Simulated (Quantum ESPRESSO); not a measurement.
**CeH3: parallel and opposed starts**

Does CeH3 prefer parallel or opposed moments, or none?

Calculated with Quantum ESPRESSO 7.5; PBE with U = 6 eV on Ce f (atomic projectors); plane waves with SSSP 1.3 efficiency PBE potentials, no spin-orbit coupling.

Report form: the programs' logs are mostly left out.

### Step 1. Set-up

Symmetry: Fm-3m, No. 225, cubic system. Conventional cell: a = 5.446 Å, b = 5.446 Å, c = 5.446 Å, α = 90.00°, β = 90.00°, γ = 90.00°. Nearest to Ce lie 14 H at 2.36 to 2.72 Å. H has 8 H at 2.36 Å and 6 Ce at 2.72 Å nearest. H has 4 H at 2.36 Å and 4 Ce at 2.36 Å nearest. Farther neighbours are not listed.

Coordinates:

```cif
data_structure
_symmetry_space_group_name_H-M 'P 1'
_symmetry_Int_Tables_number 1
_cell_length_a 3.8510
_cell_length_b 3.8510
_cell_length_c 3.8510
_cell_angle_alpha 60.000
_cell_angle_beta 60.000
_cell_angle_gamma 60.000
_cell_volume 40.38
loop_
_atom_site_label
_atom_site_type_symbol
_atom_site_fract_x
_atom_site_fract_y
_atom_site_fract_z
_atom_site_occupancy
Ce1 Ce 0.00000 0.00000 0.00000 1
H2 H 0.50000 0.50000 0.50000 1
H3 H 0.75000 0.75000 0.75000 1
H4 H 0.25000 0.25000 0.25000 1
```

The cell comes from Materials Project 2023-11-01, a database of computed structures, and need not be the stable phase.

### Step 2. Start 1: ferro +

The signs are those of the starting moments on the seeded atoms, the atoms that are given a moment.

Input file pw.in:

```
&CONTROL
  calculation = 'scf'
  prefix = 'pwscf'
  outdir = './tmp'
  pseudo_dir = './pseudo'
  disk_io = 'nowf'
/
&SYSTEM
  ibrav = 0
  celldm(1) = 8
  nat = 4
  ntyp = 2
  ecutwfc = 60
  ecutrho = 480
  nbnd = 15
  occupations = 'smearing'
  smearing = 'fd'
  degauss = 0.00734986
  nspin = 2
  starting_magnetization(1) = 0.0833
  starting_magnetization(2) = 0
/
&ELECTRONS
  conv_thr = 8d-09
  electron_maxstep = 150
  mixing_beta = 0.3
/
ATOMIC_SPECIES
Ce    140.1160 Ce.paw.z_12.atompaw.wentzcovitch.v1.2.upf
H       1.0080 H.pbe-rrkjus_psl.1.0.0.UPF
CELL_PARAMETERS alat
   0.0000000000000    0.6432360213872    0.6432360213872
   0.6432360213872    0.0000000000000    0.6432360213872
   0.6432360213872    0.6432360213872    0.0000000000000
ATOMIC_POSITIONS crystal
Ce      0.0000000000    0.0000000000    0.0000000000
H       0.5000000000    0.5000000000    0.5000000000
H       0.7500000000    0.7500000000    0.7500000000
H       0.2500000000    0.2500000000    0.2500000000
K_POINTS automatic
8 8 8 0 0 0
HUBBARD {atomic}
U Ce-4f 6.0000
```

Command:

```bash
$ OMP_NUM_THREADS=1 mpirun -n 2 pw.x -nk 2 -in pw.in > pw.out
```

Wall time 1.9 min (2 MPI ranks of Arm Neoverse V1, shared host); peak memory 0.63 GiB; 3.9 min of CPU time.

Spin moment in the atom's sphere by atom:

| atom | spin moment in the atom's sphere (μB) |
| --- | --- |
| Ce1 | 0.741 |
| H2 | -0.014 |
| H3 | 0.008 |
| H4 | 0.008 |

Numbers from this step:

```yaml
smearing_term_ts: 0.2233 eV
magnetization: 0.937 μB
absolute_magnetization: 1.013 μB
final_state: ferromagnetic
```

### Step 3. Run 2, typed as antiferro q=(0,0,1/2) +−

The cell is doubled to 8 atoms to hold this order. The wavevector q is in fractions of the reciprocal vectors of the crystal's primitive cell, as the cells of these inputs are built from it; moments change sign between cells as cos(2π q·R).

Input file pw.in:

```
&CONTROL
  calculation = 'scf'
  prefix = 'pwscf'
  outdir = './tmp'
  pseudo_dir = './pseudo'
  disk_io = 'nowf'
/
&SYSTEM
  ibrav = 0
  celldm(1) = 8
  nat = 8
  ntyp = 3
  ecutwfc = 60
  ecutrho = 480
  nbnd = 25
  occupations = 'smearing'
  smearing = 'fd'
  degauss = 0.00734986
  nspin = 2
  starting_magnetization(1) = 0.0833
  starting_magnetization(2) = -0.0833
  starting_magnetization(3) = 0
/
&ELECTRONS
  conv_thr = 1.6d-08
  electron_maxstep = 150
  mixing_beta = 0.3
/
ATOMIC_SPECIES
Ce1   140.1160 Ce.paw.z_12.atompaw.wentzcovitch.v1.2.upf
Ce2   140.1160 Ce.paw.z_12.atompaw.wentzcovitch.v1.2.upf
H       1.0080 H.pbe-rrkjus_psl.1.0.0.UPF
CELL_PARAMETERS alat
   0.0000000000000    0.6432360213872    0.6432360213872
   0.6432360213872    0.0000000000000    0.6432360213872
   1.2864720427743    1.2864720427743    0.0000000000000
ATOMIC_POSITIONS crystal
Ce1     0.0000000000    0.0000000000    0.0000000000
Ce2     0.0000000000    0.0000000000    0.5000000000
H       0.5000000000    0.5000000000    0.2500000000
H       0.5000000000    0.5000000000    0.7500000000
H       0.7500000000    0.7500000000    0.3750000000
H       0.7500000000    0.7500000000    0.8750000000
H       0.2500000000    0.2500000000    0.1250000000
H       0.2500000000    0.2500000000    0.6250000000
K_POINTS automatic
8 8 4 0 0 0
HUBBARD {atomic}
U Ce1-4f 6.0000
U Ce2-4f 6.0000
```

Wall time 15 min (2 MPI ranks); peak memory 1.3 GiB.

Spin moment in the atom's sphere by atom:

| atom | spin moment in the atom's sphere (μB) |
| --- | --- |
| Ce1 | 0.994 |
| Ce2 | -0.926 |
| H3 | -0.012 |
| H4 | -0.012 |
| H5 | -0.002 |
| H6 | -0.006 |
| H7 | -0.006 |
| H8 | -0.002 |

Read from the output:

```
smearing term TS       : 0.1234 eV
magnetization          : 0.063 μB
absolute magnetization : 2.2 μB
final state            : antiferromagnetic
```

### Step 4. Start 3: antiferro q=(0,1/2,1/2) +−

The cell is doubled to 8 atoms to hold this order.

Input file pw.in:

```
&CONTROL
  calculation = 'scf'
  prefix = 'pwscf'
  outdir = './tmp'
  pseudo_dir = './pseudo'
  disk_io = 'nowf'
/
&SYSTEM
  ibrav = 0
  celldm(1) = 8
  nat = 8
  ntyp = 3
  ecutwfc = 60
  ecutrho = 480
  nbnd = 25
  occupations = 'smearing'
  smearing = 'fd'
  degauss = 0.00734986
  nspin = 2
  starting_magnetization(1) = 0.0833
  starting_magnetization(2) = -0.0833
  starting_magnetization(3) = 0
/
&ELECTRONS
  conv_thr = 1.6d-08
  electron_maxstep = 150
  mixing_beta = 0.3
/
ATOMIC_SPECIES
Ce1   140.1160 Ce.paw.z_12.atompaw.wentzcovitch.v1.2.upf
Ce2   140.1160 Ce.paw.z_12.atompaw.wentzcovitch.v1.2.upf
H       1.0080 H.pbe-rrkjus_psl.1.0.0.UPF
CELL_PARAMETERS alat
   0.0000000000000    0.6432360213872    0.6432360213872
   1.2864720427743    0.0000000000000    1.2864720427743
   1.2864720427743    0.6432360213872    0.6432360213872
ATOMIC_POSITIONS crystal
Ce1     0.0000000000    0.0000000000    0.0000000000
Ce2     0.0000000000    0.5000000000    0.0000000000
H       0.5000000000    0.0000000000    0.5000000000
H       0.5000000000    0.5000000000    0.5000000000
H       0.7500000000    0.0000000000    0.7500000000
H       0.7500000000    0.5000000000    0.7500000000
H       0.2500000000    0.0000000000    0.2500000000
H       0.2500000000    0.5000000000    0.2500000000
K_POINTS automatic
8 4 8 0 0 0
HUBBARD {atomic}
U Ce1-4f 6.0000
U Ce2-4f 6.0000
```

It took 7.3 min on 2 MPI ranks; peak memory 1.3 GiB.

Spin moment in the atom's sphere by atom:

| atom | spin moment in the atom's sphere (μB) |
| --- | --- |
| Ce1 | 0.933 |
| Ce2 | 0.933 |
| H3 | -0.013 |
| H4 | -0.013 |
| H5 | -0.003 |
| H6 | -0.003 |
| H7 | -0.003 |
| H8 | -0.003 |

This step gave:

| Quantity | Value |
| --- | --- |
| smearing term TS | 0.02004 eV |
| magnetization | 2.011 μB |
| absolute magnetization | 2.134 μB |
| final state | ferromagnetic |

The typed signs were not kept.

### Step 5. Run 4 (no spin polarisation)

Input file pw.in:

```
&CONTROL
  calculation = 'scf'
  prefix = 'pwscf'
  outdir = './tmp'
  pseudo_dir = './pseudo'
  disk_io = 'nowf'
/
&SYSTEM
  ibrav = 0
  celldm(1) = 8
  nat = 4
  ntyp = 2
  ecutwfc = 60
  ecutrho = 480
  nbnd = 15
  occupations = 'smearing'
  smearing = 'fd'
  degauss = 0.00734986
/
&ELECTRONS
  conv_thr = 8d-09
  electron_maxstep = 150
  mixing_beta = 0.3
/
ATOMIC_SPECIES
Ce    140.1160 Ce.paw.z_12.atompaw.wentzcovitch.v1.2.upf
H       1.0080 H.pbe-rrkjus_psl.1.0.0.UPF
CELL_PARAMETERS alat
   0.0000000000000    0.6432360213872    0.6432360213872
   0.6432360213872    0.0000000000000    0.6432360213872
   0.6432360213872    0.6432360213872    0.0000000000000
ATOMIC_POSITIONS crystal
Ce      0.0000000000    0.0000000000    0.0000000000
H       0.5000000000    0.5000000000    0.5000000000
H       0.7500000000    0.7500000000    0.7500000000
H       0.2500000000    0.2500000000    0.2500000000
K_POINTS automatic
8 8 8 0 0 0
HUBBARD {atomic}
U Ce-4f 6.0000
```

Elapsed: 55 s, on 2 MPI ranks; peak memory 0.58 GiB.

Numbers from this step:

- smearing term TS: 0.2456 eV
- final state: non-magnetic (no spin polarisation)

### Step 6. Energies of the orders

An order is kept where moments of 0.15 μB or more survive with the typed signs; meshes match where a doubled cell samples the same k points as the first cell.

Orders:

| start | final state | typed order kept | energy over the lowest (meV a seeded atom) | largest site moment (μB) | net moment (μB a cell of the first run) | mesh matched | CPU time (s) |
| --- | --- | --- | --- | --- | --- | --- | --- |
| ferro + | ferromagnetic | yes | 1886 | 0.7406 | 0.9371 | yes | 231.5 |
| antiferro q=(0,0,1/2) +- | antiferromagnetic | yes | 579.1 | 0.9937 | 0.03159 | yes | 1841 |
| antiferro q=(0,1/2,1/2) +- | ferromagnetic | no | 0 | 0.9326 | 1.006 | yes | 870.2 |
| no spin polarisation | non-magnetic | - | 1993 | 0 | 0 | yes | 109.9 |

### Step 7. Fillings of the first corrected shells

| start | type | spin | occupation numbers |
| --- | --- | --- | --- |
| ferro + | Ce | up | 0.034 0.129 0.129 0.129 0.154 0.154 0.154 |
| ferro + | Ce | down | 0.001 0.001 0.001 0.022 0.022 0.022 0.034 |
| antiferro q=(0,0,1/2) +- | Ce1 | up | 0.001 0.005 0.005 0.018 0.028 0.564 0.564 |
| antiferro q=(0,0,1/2) +- | Ce1 | down | 0.001 0.001 0.001 0.016 0.016 0.016 0.027 |
| antiferro q=(0,0,1/2) +- | Ce2 | up | 0.001 0.001 0.001 0.017 0.017 0.017 0.027 |
| antiferro q=(0,0,1/2) +- | Ce2 | down | 0.001 0.001 0.001 0.020 0.020 0.025 0.995 |
| antiferro q=(0,1/2,1/2) +- | Ce1 | up | 0.001 0.001 0.001 0.020 0.020 0.030 0.996 |
| antiferro q=(0,1/2,1/2) +- | Ce1 | down | 0.001 0.001 0.001 0.015 0.019 0.019 0.028 |
| antiferro q=(0,1/2,1/2) +- | Ce2 | up | 0.001 0.001 0.001 0.020 0.020 0.030 0.996 |
| antiferro q=(0,1/2,1/2) +- | Ce2 | down | 0.001 0.001 0.001 0.015 0.019 0.019 0.028 |

### Step 8. Results

```
moments, largest by run                         : 0.741, 0.994, 0.933, 0 μB
spread of the energies of the runs with moments : 1886 meV a seeded atom
```

**Reading.** Under a U these runs seem to end in unlike orbital states: the fillings of their corrected shells differ, or their energies lie too far apart for exchange alone. The differences are then no exchange energies, and the ranking says little of the magnetic order. Seeding all runs from one set of occupation matrices is the usual remedy. Open 4f shells have many stationary orbital fillings, so the state need not be the lowest, and spin-only moments miss the orbital part. Energies are free energies at an electronic temperature of 1160 K, which lowers moments and differences where the moments are itinerant.

[Logs and program files are shortened in this print: banners, set-up blocks, solver, clock and traceback lines can be left out without a mark of their own.]

[Logs are printed without paths, hosts, clocks, repeated set-up lines and the standing remarks that a program may print on its own settings, such as how far it seeks lower states.]

[Hosts, paths, dates, database ids (printed as entryN), source tags and the programs' standing remarks are cut or masked in the printed files.]

[Where a cell is said to come from a database of computed structures, the database is the Materials Project.]
